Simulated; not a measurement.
**Phonon-limited resistivity of LuH2 (Fm-3m)**

How good a conductor is LuH2 (Fm-3m) when only phonons scatter, and how much computing does the answer need?

Method: DFT PBEsol, scalar-relativistic, plane waves, PAW; PAW set soft_1.

**What experiment says.**

For LuH2 (cold-pressed pellets from as-received and ground powders, nearly identical values), “Percolation-induced resistivity drop in cold-pressed LuH2” (2023, arxiv:2304.00558) gives, by specific heat: Sommerfeld coefficient γ (electronic specific-heat coefficient from C/T vs T^2 below 7 K) 2.1 mJ/(mol K²).

## (1) The structure

The structure is cubic, space group Fm-3m (No. 225). Conventional cell: a = 5.033 Å, b = 5.033 Å, c = 5.033 Å, α = 90.00°, β = 90.00°, γ = 90.00°. Lu has 8 H at 2.18 Å nearest. Nearest to H lie 4 Lu at 2.18 Å. Farther neighbours are not listed.

Structure file:

```cif
data_structure
_symmetry_space_group_name_H-M 'P 1'
_symmetry_Int_Tables_number 1
_cell_length_a 3.5589
_cell_length_b 3.5589
_cell_length_c 3.5589
_cell_angle_alpha 60.000
_cell_angle_beta 60.000
_cell_angle_gamma 60.000
_cell_volume 31.87
loop_
_atom_site_label
_atom_site_type_symbol
_atom_site_fract_x
_atom_site_fract_y
_atom_site_fract_z
_atom_site_occupancy
Lu1 Lu 0.00000 0.00000 0.00000 1
H2 H 0.25000 0.25000 0.25000 1
H3 H 0.75000 0.75000 0.75000 1
```

## (2) Relaxing cell and atoms

Lattice constant and positions set the bands and the force constants, so the cell is relaxed first.

The input, input.yaml:

```yaml
crystal:
  lattice:
    - [0.0, 2.5165, 2.5165]
    - [2.5165, 0.0, 2.5165]
    - [2.5165, 2.5165, 0.0]
  atoms:
    - { symbol: Lu, position: [0.0, 0.0, 0.0] }
    - { symbol: H, position: [0.25, 0.25, 0.25] }
    - { symbol: H, position: [0.75, 0.75, 0.75] }
kpoints:
  mp_grid: { grid: [10, 10, 10] }
hamiltonian:
  xc: pbesol
  pseudopotentials: { kind: paw, paw: { folder: soft_1 }, xc_functional: pbe }
scf:
  occupations: { method: gaussian, width: 0.1 }
output:
  forces: true
  stress: true
  eigenvalues: true
  write_density: true
  write_potential: true
  elf: true
  volumetric_format: npy
relax:
  adjacent_minimum: "off"
  f_tol: 0.005
  max_steps: 80
  cell: { stress_tol: 0.05 }
```

Command:

```sh
> dft run input.yaml --threads 4 --pin off --max-ram 12288MiB --backend cpu --events-out ev --progress --plain --runs-dir out
```

Numbers of over 12 decimals in the logs are rounded to 6 here.

The program printed:

```text
Engine: dft, aarch64-unknown-linux-gnu
Pseudopotentials: kind: paw
Pseudopotential: Lu, paw, valence charge 25, recommended cutoff 420 eV (normal), soft_1/Lu.paw
Pseudopotential: H, paw, valence charge 1, recommended cutoff 420 eV (normal), soft_1/H.paw
Functional definition: PBEsol
  exchange = pbesol_x
  correlation = pbesol_c
Crystal: 3 atoms, lattice volume = 31.873 Å³
Basis set: ecut = 420 eV, 609 PW (Γ), exchange–correlation on 48×48×48 points (8 copies of the dense FFT grid, shifted against one another)
Bands: 18, of which v1, the nominal top of the filled ones, is band 14 counted from 1 (13 counted from 0)
Symmetry: 48 space group operations
Space group: Fm-3m (ITA 225), of the structure as read, at distance tolerance 3.2e-5 Å
k-points: 47 of 1000
Non-local potential: Lu, projectors of the file, l = 0: 3, l = 1: 2, l = 2: 2, l = 3: 3
Non-local potential: H, projectors of the file, l = 0: 2, l = 1: 1
PAW form: soft (Blöchl's): semilocal exchange-correlation on the pseudo side does not see the compensation charge
PAW frozen core: Lu, regenerated for the run's functional, and the local potential with it (the file was generated under x = pbe(κ = 0.804, μ = 0.219515), c = pbe(β = 0.066725))
PAW one-centre angular grid: Lu, 590 points (default); XC on 64 Gauss nodes
PAW one-centre angular grid: H, 110 points (default); XC on 64 Gauss nodes
Initial density: superposition of atomic densities (chi_scale 0.1, normalization cell, long waves kept (reshape's long-wave potential 0.00 eV rms))
Initial wavefunctions: pseudopotential atomic-orbital guess
Functional: x = pbesol(κ = 0.804, μ = 0.123457), c = pbesol(β = 0.046)
SCF iter   1: F=—  HF=-14646.277811 eV  |F-HF|=—  |Δ(HF+E_count)|=         —  Δρ=8.61e-2  dr2=1.98e0  ethr=3.10e-3  ⟨swp⟩=5.3  Hψ=4945  notcnv=0
preconditioner: auto → none  [insulator: Δε(μ)=0.122 eV  Ē_g=13.056 eV  σ=0.100 eV  W_gap=0.50  n_scr=14 (ndim 8)  ℏωp=32.9 eV  f_vac=0.000  D(μ)=0.50/eV (n_scr^D=0)  ε∞_Penn≈7.3]
SCF iter   2: F=—  HF=-14645.721236 eV  |F-HF|=—  |Δ(HF+E_count)|=   5.57e-1  Δρ=2.74e-2  dr2=1.73e-1  ethr=3.10e-3  ⟨swp⟩=4.0  Hψ=2886  notcnv=0  defer=20
SCF iter   3: F=—  HF=-14645.566841 eV  |F-HF|=—  |Δ(HF+E_count)|=   1.54e-1  Δρ=1.38e-2  dr2=3.72e-2  ethr=6.40e-4  ⟨swp⟩=3.3  Hψ=2716  notcnv=0  defer=20
SCF iter   4: F=—  HF=-14645.551043 eV  |F-HF|=—  |Δ(HF+E_count)|=   1.58e-2  Δρ=5.32e-3  dr2=5.19e-3  ethr=1.38e-4  ⟨swp⟩=3.0  Hψ=2397  notcnv=0  defer=20
SCF iter   5: F=—  HF=-14645.550588 eV  |F-HF|=—  |Δ(HF+E_count)|=   4.55e-4  Δρ=9.69e-4  dr2=2.13e-4  ethr=1.92e-5  ⟨swp⟩=3.0  Hψ=2194  notcnv=0  defer=20
SCF iter   6: F=—  HF=-14645.550722 eV  |F-HF|=—  |Δ(HF+E_count)|=   1.34e-4  Δρ=1.21e-4  dr2=2.59e-6  ethr=7.89e-7  ⟨swp⟩=3.0  Hψ=1870  notcnv=0  defer=20
SCF iter   7: F=—  HF=-14645.550725 eV  |F-HF|=—  |Δ(HF+E_count)|=   3.26e-6  Δρ=1.59e-5  dr2=4.04e-8  ethr=3.70e-10  ⟨swp⟩=16.3  Hψ=10399  notcnv=0
SCF iter   8: F=-14645.550725 eV  HF=-14645.550725 eV  |F-HF|=1.30e-9  |Δ(HF+E_count)|=   6.98e-9  Δρ=1.46e-6  dr2=3.52e-10  ethr=1.50e-10  ⟨swp⟩=8.0  Hψ=6699  notcnv=0
SCF 1 converged in 8 iterations: F = -14645.550725 eV  dr2 = 3.52e-10
  greatest PAW one-centre occupation: 0.998 electrons in one spin orbital (limit 2), on the Lu atom at site 0 (counted from 0), in its partial waves of l = 0
relax step   1: F+E_penalty+E_count = -14645.55072521 eV  Δ(F+E_penalty+E_count) = +0.000e0 eV  max|allowed force component| = 1.031e-19 eV/Å  Δτ_max = 0.0000 Å  P = -4.083 GPa  Ω = 31.873 Å³  (8 SCF iters, dr2 threshold 1.00e-7 eV, accepted)
Crystal: 3 atoms, lattice volume = 27.856 Å³
Basis set: ecut = 420 eV, 537 PW (Γ), exchange–correlation on 48×48×48 points (8 copies of the dense FFT grid, shifted against one another)
Initial density: handed on by an earlier stage of this run
Initial wavefunctions: those handed on with the density
iter 1 solved again at ethr=2.25e-4 eV; its pass at ethr=3.10e-3 eV (dr2=6.07e-2 eV) is discarded
SCF iter   1: F=—  HF=-14645.517447 eV  |F-HF|=—  |Δ(HF+E_count)|=         —  Δρ=1.70e-2  dr2=5.97e-2  ethr=2.25e-4  ⟨swp⟩=1.8  Hψ=7187  notcnv=0
preconditioner: auto → none  [insulator: Δε(μ)=0.128 eV  Ē_g=14.426 eV  σ=0.100 eV  W_gap=0.50  n_scr=14 (ndim 8)  ℏωp=35.2 eV  f_vac=0.000  D(μ)=0.44/eV (n_scr^D=0)  ε∞_Penn≈6.9]
SCF iter   2: F=—  HF=-14645.500241 eV  |F-HF|=—  |Δ(HF+E_count)|=   1.72e-2  Δρ=5.33e-3  dr2=6.80e-3  ethr=2.21e-4  ⟨swp⟩=3.9  Hψ=2274  notcnv=0
SCF iter   3: F=—  HF=-14645.494504 eV  |F-HF|=—  |Δ(HF+E_count)|=   5.74e-3  Δρ=3.39e-3  dr2=1.99e-3  ethr=2.52e-5  ⟨swp⟩=3.4  Hψ=2649  notcnv=0  defer=15
SCF iter   4: F=—  HF=-14645.493585 eV  |F-HF|=—  |Δ(HF+E_count)|=   9.19e-4  Δρ=1.19e-3  dr2=2.59e-4  ethr=7.36e-6  ⟨swp⟩=2.3  Hψ=1481  notcnv=0  defer=18
SCF iter   5: F=—  HF=-14645.493480 eV  |F-HF|=—  |Δ(HF+E_count)|=   1.05e-4  Δρ=1.81e-4  dr2=4.71e-6  ethr=9.61e-7  ⟨swp⟩=3.3  Hψ=1895  notcnv=0  defer=19
SCF iter   6: F=-14645.493478 eV  HF=-14645.493478 eV  |F-HF|=1.24e-7  |Δ(HF+E_count)|=   2.30e-6  Δρ=3.34e-5  dr2=1.31e-7  ethr=1.11e-9  ⟨swp⟩=14.8  Hψ=10517  notcnv=0
SCF 2 converged in 6 iterations: F = -14645.493478 eV  dr2 = 1.31e-7
relax step   2: F+E_penalty+E_count = -14645.49347802 eV  Δ(F+E_penalty+E_count) = +5.725e-2 eV  max|allowed force component| = 2.819e-18 eV/Å  Δτ_max = 0.0000 Å  P = +10.456 GPa  Ω = 27.856 Å³  energy of the carried Pulay correction = +3.451e-3 eV  (6 SCF iters, dr2 threshold 3.00e-7 eV, rejected (line search))
Crystal: 3 atoms, lattice volume = 30.633 Å³
iter 1 solved again at ethr=1.37e-4 eV; its pass at ethr=3.10e-3 eV (dr2=3.69e-2 eV) is discarded
SCF iter   1: F=—  HF=-14645.584946 eV  |F-HF|=—  |Δ(HF+E_count)|=         —  Δρ=1.23e-2  dr2=3.68e-2  ethr=1.37e-4  ⟨swp⟩=2.0  Hψ=6914  notcnv=0
preconditioner: auto → Kerker (q_TF=auto, 2.671 Å⁻¹)  [metal: Δε(μ)=0.124 eV  Ē_g=14.562 eV  σ=0.100 eV  W_gap=0.49  n_scr=14 (ndim 8)  ℏωp=33.5 eV  f_vac=0.000  D(μ)=0.46/eV (n_scr^D=0)]
SCF iter   2: F=—  HF=-14645.575281 eV  |F-HF|=—  |Δ(HF+E_count)|=   9.67e-3  Δρ=5.34e-3  dr2=8.48e-3  ethr=1.36e-4  ⟨swp⟩=3.8  Hψ=1992  notcnv=0
SCF iter   3: F=—  HF=-14645.571811 eV  |F-HF|=—  |Δ(HF+E_count)|=   3.47e-3  Δρ=3.84e-3  dr2=4.46e-3  ethr=3.14e-5  ⟨swp⟩=2.5  Hψ=1909  notcnv=0
SCF iter   4: F=—  HF=-14645.569955 eV  |F-HF|=—  |Δ(HF+E_count)|=   1.86e-3  Δρ=1.17e-3  dr2=2.96e-4  ethr=1.65e-5  ⟨swp⟩=2.5  Hψ=1714  notcnv=0
SCF iter   5: F=—  HF=-14645.570001 eV  |F-HF|=—  |Δ(HF+E_count)|=   4.59e-5  Δρ=4.36e-4  dr2=3.46e-5  ethr=1.10e-6  ⟨swp⟩=3.1  Hψ=1778  notcnv=0  defer=3
SCF iter   6: F=—  HF=-14645.570048 eV  |F-HF|=—  |Δ(HF+E_count)|=   4.63e-5  Δρ=1.18e-4  dr2=5.91e-6  ethr=1.28e-7  ⟨swp⟩=2.3  Hψ=1500  notcnv=0  defer=7
SCF iter   7: F=—  HF=-14645.570050 eV  |F-HF|=—  |Δ(HF+E_count)|=   2.35e-6  Δρ=3.12e-5  dr2=3.51e-7  ethr=2.19e-8  ⟨swp⟩=3.4  Hψ=1876  notcnv=0  defer=8
SCF iter   8: F=—  HF=-14645.570050 eV  |F-HF|=—  |Δ(HF+E_count)|=   1.29e-7  Δρ=7.52e-6  dr2=1.49e-8  ethr=1.30e-9  ⟨swp⟩=2.3  Hψ=1494  notcnv=0  defer=8
SCF iter   9: F=—  HF=-14645.570050 eV  |F-HF|=—  |Δ(HF+E_count)|=  8.11e-10  Δρ=8.65e-7  dr2=1.55e-10  ethr=5.50e-11  ⟨swp⟩=2.1  Hψ=1429  notcnv=0  defer=8
SCF iter  10: F=-14645.570050 eV  HF=-14645.570050 eV  |F-HF|=3.64e-12  |Δ(HF+E_count)|=  1.13e-10  Δρ=1.89e-7  dr2=4.56e-12  ethr=1.00e-12  ⟨swp⟩=12.3  Hψ=6975  notcnv=0
SCF 3 converged in 10 iterations: F = -14645.570050 eV  dr2 = 4.56e-12
relax step   3: F+E_penalty+E_count = -14645.57005009 eV  Δ(F+E_penalty+E_count) = -1.932e-2 eV  max|allowed force component| = 2.066e-18 eV/Å  Δτ_max = 0.0000 Å  P = -0.533 GPa  Ω = 30.633 Å³  energy of the carried Pulay correction = +1.018e-3 eV  (10 SCF iters, accepted)
[...]
relax step   4: F+E_penalty+E_count = -14645.57046562 eV  Δ(F+E_penalty+E_count) = -4.155e-4 eV  max|allowed force component| = 1.897e-18 eV/Å  Δτ_max = 0.0000 Å  P = -0.015 GPa  Ω = 30.470 Å³  energy of the carried Pulay correction = +1.155e-3 eV  (5 SCF iters, dr2 threshold 3.00e-7 eV, accepted)
Initial wavefunctions: pseudopotential atomic-orbital guess (no wavefunctions were taken with the density)
iter 1 solved again at ethr=1.30e-8 eV; its pass at ethr=3.10e-3 eV (dr2=3.50e-6 eV) is discarded
SCF iter   1: F=—  HF=-14645.569388 eV  |F-HF|=—  |Δ(HF+E_count)|=         —  Δρ=9.80e-5  dr2=4.68e-7  ethr=1.30e-8  ⟨swp⟩=6.0  Hψ=9264  notcnv=0
preconditioner: auto → Kerker (q_TF=auto, 2.674 Å⁻¹)  [metal: Δε(μ)=0.124 eV  Ē_g=14.399 eV  σ=0.100 eV  W_gap=0.49  n_scr=14 (ndim 8)  ℏωp=33.6 eV  f_vac=0.000  D(μ)=0.46/eV (n_scr^D=0)]
SCF iter   2: F=—  HF=-14645.569392 eV  |F-HF|=—  |Δ(HF+E_count)|=   3.37e-6  Δρ=7.11e-5  dr2=5.53e-7  ethr=1.73e-9  ⟨swp⟩=3.3  Hψ=1973  notcnv=0
SCF iter   3: F=—  HF=-14645.569392 eV  |F-HF|=—  |Δ(HF+E_count)|=   2.56e-7  Δρ=2.76e-5  dr2=5.39e-8  ethr=1.73e-9  ⟨swp⟩=3.0  Hψ=1796  notcnv=0
SCF iter   4: F=—  HF=-14645.569392 eV  |F-HF|=—  |Δ(HF+E_count)|=   3.14e-8  Δρ=6.14e-6  dr2=4.06e-9  ethr=2.00e-10  ⟨swp⟩=3.3  Hψ=2012  notcnv=0
SCF iter   5: F=—  HF=-14645.569392 eV  |F-HF|=—  |Δ(HF+E_count)|=   1.63e-8  Δρ=1.68e-6  dr2=6.45e-10  ethr=1.50e-11  ⟨swp⟩=3.2  Hψ=1877  notcnv=0
SCF iter   6: F=—  HF=-14645.569392 eV  |F-HF|=—  |Δ(HF+E_count)|=  3.93e-10  Δρ=5.03e-7  dr2=1.23e-10  ethr=2.39e-12  ⟨swp⟩=2.3  Hψ=1484  notcnv=0
SCF iter   7: F=-14645.569392 eV  HF=-14645.569392 eV  |F-HF|=1.09e-11  |Δ(HF+E_count)|=  2.18e-11  Δρ=1.84e-7  dr2=1.43e-11  ethr=1.00e-12  ⟨swp⟩=9.1  Hψ=5708  notcnv=0
SCF 5 converged in 7 iterations: F = -14645.569392 eV  dr2 = 1.43e-11
relax step   5: F+E_penalty+E_count = -14645.56939196 eV  Δ(F+E_penalty+E_count) = +1.074e-3 eV  max|allowed force component| = 1.903e-18 eV/Å  Δτ_max = 0.0000 Å  P = -0.027 GPa  Ω = 30.470 Å³  stress off target by 2.68e-2 GPa  SCF on the basis re-selected at this cell (its energy is not comparable with the rows above)  (7 SCF iters)
basis re-selected at this cell: Δ(F+E_penalty+E_count) = +1.074e-3 eV, ΔP = -0.012 GPa vs the last step (what re-selecting the basis moved, of the pressure what is left beyond the Pulay correction that the steps carried, after the strain that the cell walked since its last selection, with what the two solves' SCF thresholds leave and, on support functions, any second-order correction that the steps lacked; it is no m [...]
SCF converged after 7 iterations
Free energy (F): -14645.569392 eV
Harris-Foulkes:  -14645.569392 eV  (|F-HF|=1.09e-11)
Internal energy: -14645.567071 eV  (E = F + TS)
E sigma→0 (E₀):  -14645.568231 eV
Entropy (-TS):   -0.002321 eV (-0.774 meV/atom)
Fermi energy:    13.828444 eV
--- Per-component energies (eV) ---
  E_band       = 11.217635
  E_kinetic    = 449.963310
  E_local      = -6799.781895  (includes V_loc(G=0)·N_el)
  E_nonlocal   = 684.411601
  E_hartree    = 2840.256935
  E_xc         = -226.285109
  E_vxc        = -278.200706  (∫ρ·V_xc dr)
  E_paw        = -7301.197620  (= ΣΔE_a)
  E_vpaw       = 274.313564  (= ΣTr[D̂ρ^β])
  E_aug_tail   = -0.001988  (compensation charges beyond the density's cutoff)
  E_ewald      = -4294.124188
  E_core_change = 1.191885  (= ΣΔE_core)
  E_smearing   = -0.002321  (= −TS)
  E_closure    = 0.000000  (closes the sum)
  Σ components = -14645.569392   (vs F -14645.569392, Δ=0.00e0)
--- Forces (eV/Å), atoms counted from 1 ---
  atom   1  Lu    -0.00000000    -0.00000000    -0.00000000
  atom   2  H     -0.00000000     0.00000000     0.00000000
  atom   3  H      0.00000000    -0.00000000    -0.00000000
  max |Σ_I F_I| component: 7.23e-20 eV/Å
--- Stress (GPa, compression-positive) ---
       -0.026760       0.000000       0.000000
       -0.000000      -0.026760      -0.000000
        0.000000      -0.000000      -0.026760
  P = ⅓ Tr σ = -0.0268 GPa (-0.268 kbar)
--- Band table (eV; the first three rows and the last of 47) ---
  k-point 0: bands = [... 10 lower, 9.0795, 9.0795, 13.4625, 15.1902, 15.1902, 15.1902, 18.1646, 18.1646]
  k-point 1: bands = [... 10 lower, 9.0708, 9.0798, 12.4364, 15.3246, 15.3246, 16.4999, 18.0028, 18.0028]
  k-point 2: bands = [... 10 lower, 9.0510, 9.0805, 11.2140, 15.5687, 15.5687, 17.8468, 17.8468, 18.3572]
  k-point 46: bands = [... 10 lower, 9.0428, 9.2466, 9.5419, 12.4445, 15.9500, 20.1060, 20.4497, 20.6317]
--- Relaxed structure (4 steps of the walk, 3 accepted, 1 SCFs on fresh bases) ---
  F+E_penalty+E_count = -14645.56939196 eV   max|allowed force component| = 1.903e-18 eV/Å   (the final SCF, on the basis selected at the relaxed cell)
  cell:  # Å, volume = 30.4699 Å³
    - [0, 2.479023, 2.479023]
    - [2.479023, 0, 2.479023]
    - [2.479023, 2.479023, 0]
  atoms:
    - { symbol: Lu, position: [0, 0, 0] }
    - { symbol: H, position: [0.250000, 0.250000, 0.250000] }
    - { symbol: H, position: [0.75, 0.75, 0.75] }
```

Wall time 3.8 s (4 threads of Arm Neoverse V1, shared host); peak memory 0.33 GiB; 12 s of CPU time.

The steps of the relaxation:

```
step  energy less that of the first step (eV)  largest force component (eV/Å)  pressure (GPa)  volume (Å³)
   1                                   0.0000                          0.0000           -4.08        31.87
   2                                   0.0572                          0.0000           10.46        27.86
   3                                  -0.0193                          0.0000           -0.53        30.63
   4                                  -0.0197                          0.0000           -0.02        30.47
  5*                                  -0.0187                          0.0000           -0.03        30.47
```

Relaxation steps marked * repeat the geometry before them on a plane-wave basis chosen anew for their cell, so energy and pressure can jump there. Relaxation step 2 was tried and not accepted.

The run keeps the 48 symmetry operations that it works with, so distortions that break them were not tested.

```
conventional cell, symmetrised  before  after  change
                         a (Å)   5.033  4.958  -1.5 %
                         b (Å)   5.033  4.958  -1.5 %
                         c (Å)   5.033  4.958  -1.5 %
              volume (Å³/atom)   10.62  10.16  -4.4 %
```

Final coordinates:

```
Lu H
1.0
     0.00000    2.47902    2.47902
     2.47902    0.00000    2.47902
     2.47902    2.47902    0.00000
Lu H
1 2
Direct
  0.00000 0.00000 0.00000
  0.25000 0.25000 0.25000
  0.75000 0.75000 0.75000
```

This step gave:

```yaml
pressure: -0.02676 GPa
volume_per_atom: 10.16 Å³/atom
metallic_on_mesh: yes
gap_on_the_k_mesh: 0 eV
```

Valence density in the ac plane of a cell with a along [110], b along [-110] and c along [001] of the cube at fractional y = 0.000, with atoms of Lu and H within 0.2 Å of it. It is the smooth field of the valence electrons, not physical close to the nuclei.

Values in e/Å³, 8 rows by 16 columns, each cell a mean:
```
18  5  1  0  0  0  2 13 18  5  1  0  0  0  2 13
 1  0  0  1  1  0  0  1  1  0  0  1  1  0  0  1
 0  0  0  1  1  0  0  0  0  0  0  1  1  0  0  0
 0  0  0  0  0  0  0  0  0  0  0  0  0  0  0  0
 0  0  0  0  0  0  0  0  0  0  0  0  0  0  0  0
 0  0  0  1  1  0  0  0  0  0  0  1  1  0  0  0
 2  1  0  1  1  0  1  2  2  1  0  1  1  0  1  2
28  7  1  0  0  0  3 19 28  7  1  0  0  0  3 19
```
Columns run along a (7.0 Å), rows up along c (5.0 Å), edges of the conventional cell, whose origin can differ from the input's. Atoms in or near the plane, at fractional coordinates: Lu at (0.00, 0.00), Lu at (0.50, 0.00), H at (0.25, 0.25), H at (0.75, 0.25), H at (0.25, 0.75), H at (0.75, 0.75).

Electrostatic potential energy in the ac plane of a cell with a along [110], b along [-110] and c along [001] of the cube at fractional y = 0.000, with atoms of Lu and H within 0.2 Å of it. With pseudopotentials it is smooth inside the atoms' cores, unlike the true potential.

Ten even steps from '_' (-72 eV) to '@' (17 eV), each cell a mean:
```
__::**%%@@@@@@##==____::**%%@@@@@@##==__
--++##@@@@@@@@%%**==--++##@@@@@@@@%%**==
##%%@@@@####%%@@%%####%%@@@@####%%@@%%##
@@@@@@@@**++%%@@@@@@@@@@@@@@**++%%@@@@@@
@@@@@@@@%%%%@@@@@@@@@@@@@@@@%%%%@@@@@@@@
@@@@@@@@@@@@@@@@@@@@@@@@@@@@@@@@@@@@@@@@
@@@@@@@@@@@@@@@@@@@@@@@@@@@@@@@@@@@@@@@@
@@@@@@@@@@@@@@@@@@@@@@@@@@@@@@@@@@@@@@@@
@@@@@@@@@@@@@@@@@@@@@@@@@@@@@@@@@@@@@@@@
@@@@@@@@####%%@@@@@@@@@@@@@@####%%@@@@@@
%%@@@@@@**++%%@@@@%%%%@@@@@@**++%%@@@@%%
++##%%@@%%%%@@%%##**++##%%@@%%%%@@%%##**
..--##%%@@@@@@%%++::..--##%%@@@@@@%%++::
__..++%%@@@@@@##--____..++%%@@@@@@##--__
```
Columns run along a (7.0 Å; values clipped at the 3rd and 97th percentile), rows up along c (5.0 Å), edges of the conventional cell, whose origin can differ from the input's. Atoms in or near the plane, at fractional coordinates: Lu at (0.00, 0.00), Lu at (0.50, 0.00), H at (0.25, 0.25), H at (0.75, 0.25), H at (0.25, 0.75), H at (0.75, 0.75).

ELF in the ac plane of a cell with a along [110], b along [-110] and c along [001] of the cube at fractional y = 0.000, with atoms of Lu and H within 0.2 Å of it. It is the smooth field of the valence electrons, not physical close to the nuclei.

Values, 8 rows by 16 columns, each cell a mean:
```
0.82 0.69 0.24 0.36 0.47 0.23 0.53 0.80 0.82 0.69 0.24 0.36 0.47 0.23 0.53 0.80
0.35 0.21 0.44 0.93 0.97 0.67 0.23 0.31 0.35 0.21 0.44 0.93 0.97 0.67 0.23 0.31
0.19 0.26 0.63 0.91 0.94 0.77 0.36 0.20 0.19 0.26 0.63 0.91 0.94 0.77 0.36 0.20
0.42 0.34 0.30 0.34 0.35 0.30 0.31 0.39 0.42 0.34 0.30 0.34 0.35 0.30 0.31 0.39
0.37 0.33 0.37 0.50 0.53 0.43 0.34 0.36 0.37 0.33 0.37 0.50 0.53 0.43 0.34 0.36
0.14 0.22 0.64 0.96 0.98 0.83 0.33 0.15 0.14 0.22 0.64 0.96 0.98 0.83 0.33 0.15
0.53 0.33 0.35 0.83 0.92 0.53 0.24 0.47 0.53 0.33 0.35 0.83 0.92 0.53 0.24 0.47
0.79 0.75 0.29 0.24 0.30 0.16 0.61 0.82 0.79 0.75 0.29 0.24 0.30 0.16 0.61 0.82
```
Columns run along a (7.0 Å), rows up along c (5.0 Å), edges of the conventional cell, whose origin can differ from the input's. Atoms in or near the plane, at fractional coordinates: Lu at (0.00, 0.00), Lu at (0.50, 0.00), H at (0.25, 0.25), H at (0.75, 0.25), H at (0.25, 0.75), H at (0.75, 0.75).

The largest force is now zero by symmetry and the largest stress component 0.027 GPa, small enough for phonons.

(Continued in part 2 of 4.)

[Logs are printed without paths, hosts, clocks, repeated set-up lines and the standing remarks that a program may print on its own settings, such as how far it seeks lower states.]

[Hosts, paths, dates, database ids (printed as entryN), source tags and the programs' standing remarks are cut or masked in the printed files.]
